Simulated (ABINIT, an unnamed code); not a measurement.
Two runs on BN (Qingsongite).

```xyz
2
Lattice="0.0000 1.8075 1.8075 1.8075 0.0000 1.8075 1.8075 1.8075 0.0000" Properties=species:S:1:pos:R:3 pbc="T T T"
B     0.0000    0.0000    0.0000
N     0.9037    0.9038    0.9037
```

The cell and positions come from the Crystallography Open Database and are kept as given unless a step says otherwise.

The first (ABINIT, G0W0 on PBE, norm-conserving files, 8×8×8 mesh, 91 bands, screening to 283 eV, Godby-Needs plasmon pole) moved the gap on the mesh from 4.53 eV to 6.05 eV.

**Question.** What gap does the second give (unnamed code, G0W0 on PBE, norm-conserving files, 8×8×8 mesh, 91 bands, screening to 283 eV, Godby-Needs plasmon pole)?

6.09 eV, that is +0.04 eV from the first. The unnamed code solves the quasiparticle equation, where the first program linearises it; linearised, the unnamed code gives 6.098 eV. The starting gaps are 4.535 eV and 4.535 eV, so the corrections differ by +0.044 eV. No run here separates the causes.

In the G0W0 run levels were corrected at 2 k points alone, so a gap called «on the mesh» is the least over those, and an edge elsewhere would be missed.

Wall times in the study that this comes from, which may hold more runs than are used here (PBE, BN, 2 atoms), on shared hosts:

| program | run | k-mesh | cutoff | bands | empty bands | screening cutoff | frequencies | hardware | wall time |
| --- | --- | --- | --- | --- | --- | --- | --- | --- | --- |
| unnamed code | G0W0 | 8×8×8 | 979.6 eV | – | 87 | 283 eV | plasmon pole | 4 threads of Arm Neoverse V2 | 17 s |

Each time is that of one step. Some steps read the files of earlier runs, which need not all be listed here.

[Paths, hosts, dates, memory and timing lines, banners, echoed tables and standing remarks are left out of the program output.]

[Logs are printed without paths, hosts, clocks, repeated set-up lines and the standing remarks that a program may print on its own settings, such as how far it seeks lower states.]

[Runs of the session that timed out or met a known fault of the program may be left out.]

[Hosts, paths, dates, database ids (printed as entryN), source tags and the programs' standing remarks are cut or masked in the printed files.]

[G0W0 gaps are taken among the corrected bands and points alone; a level outside them can change the order at an edge.]

[Where the unnamed code stands beside ABINIT at settings called matched, ABINIT's density can come from a denser mesh and the files from another edition; pairs whose starting gaps differed by over 0.03 eV were left out, so agreement reads better than it is.]
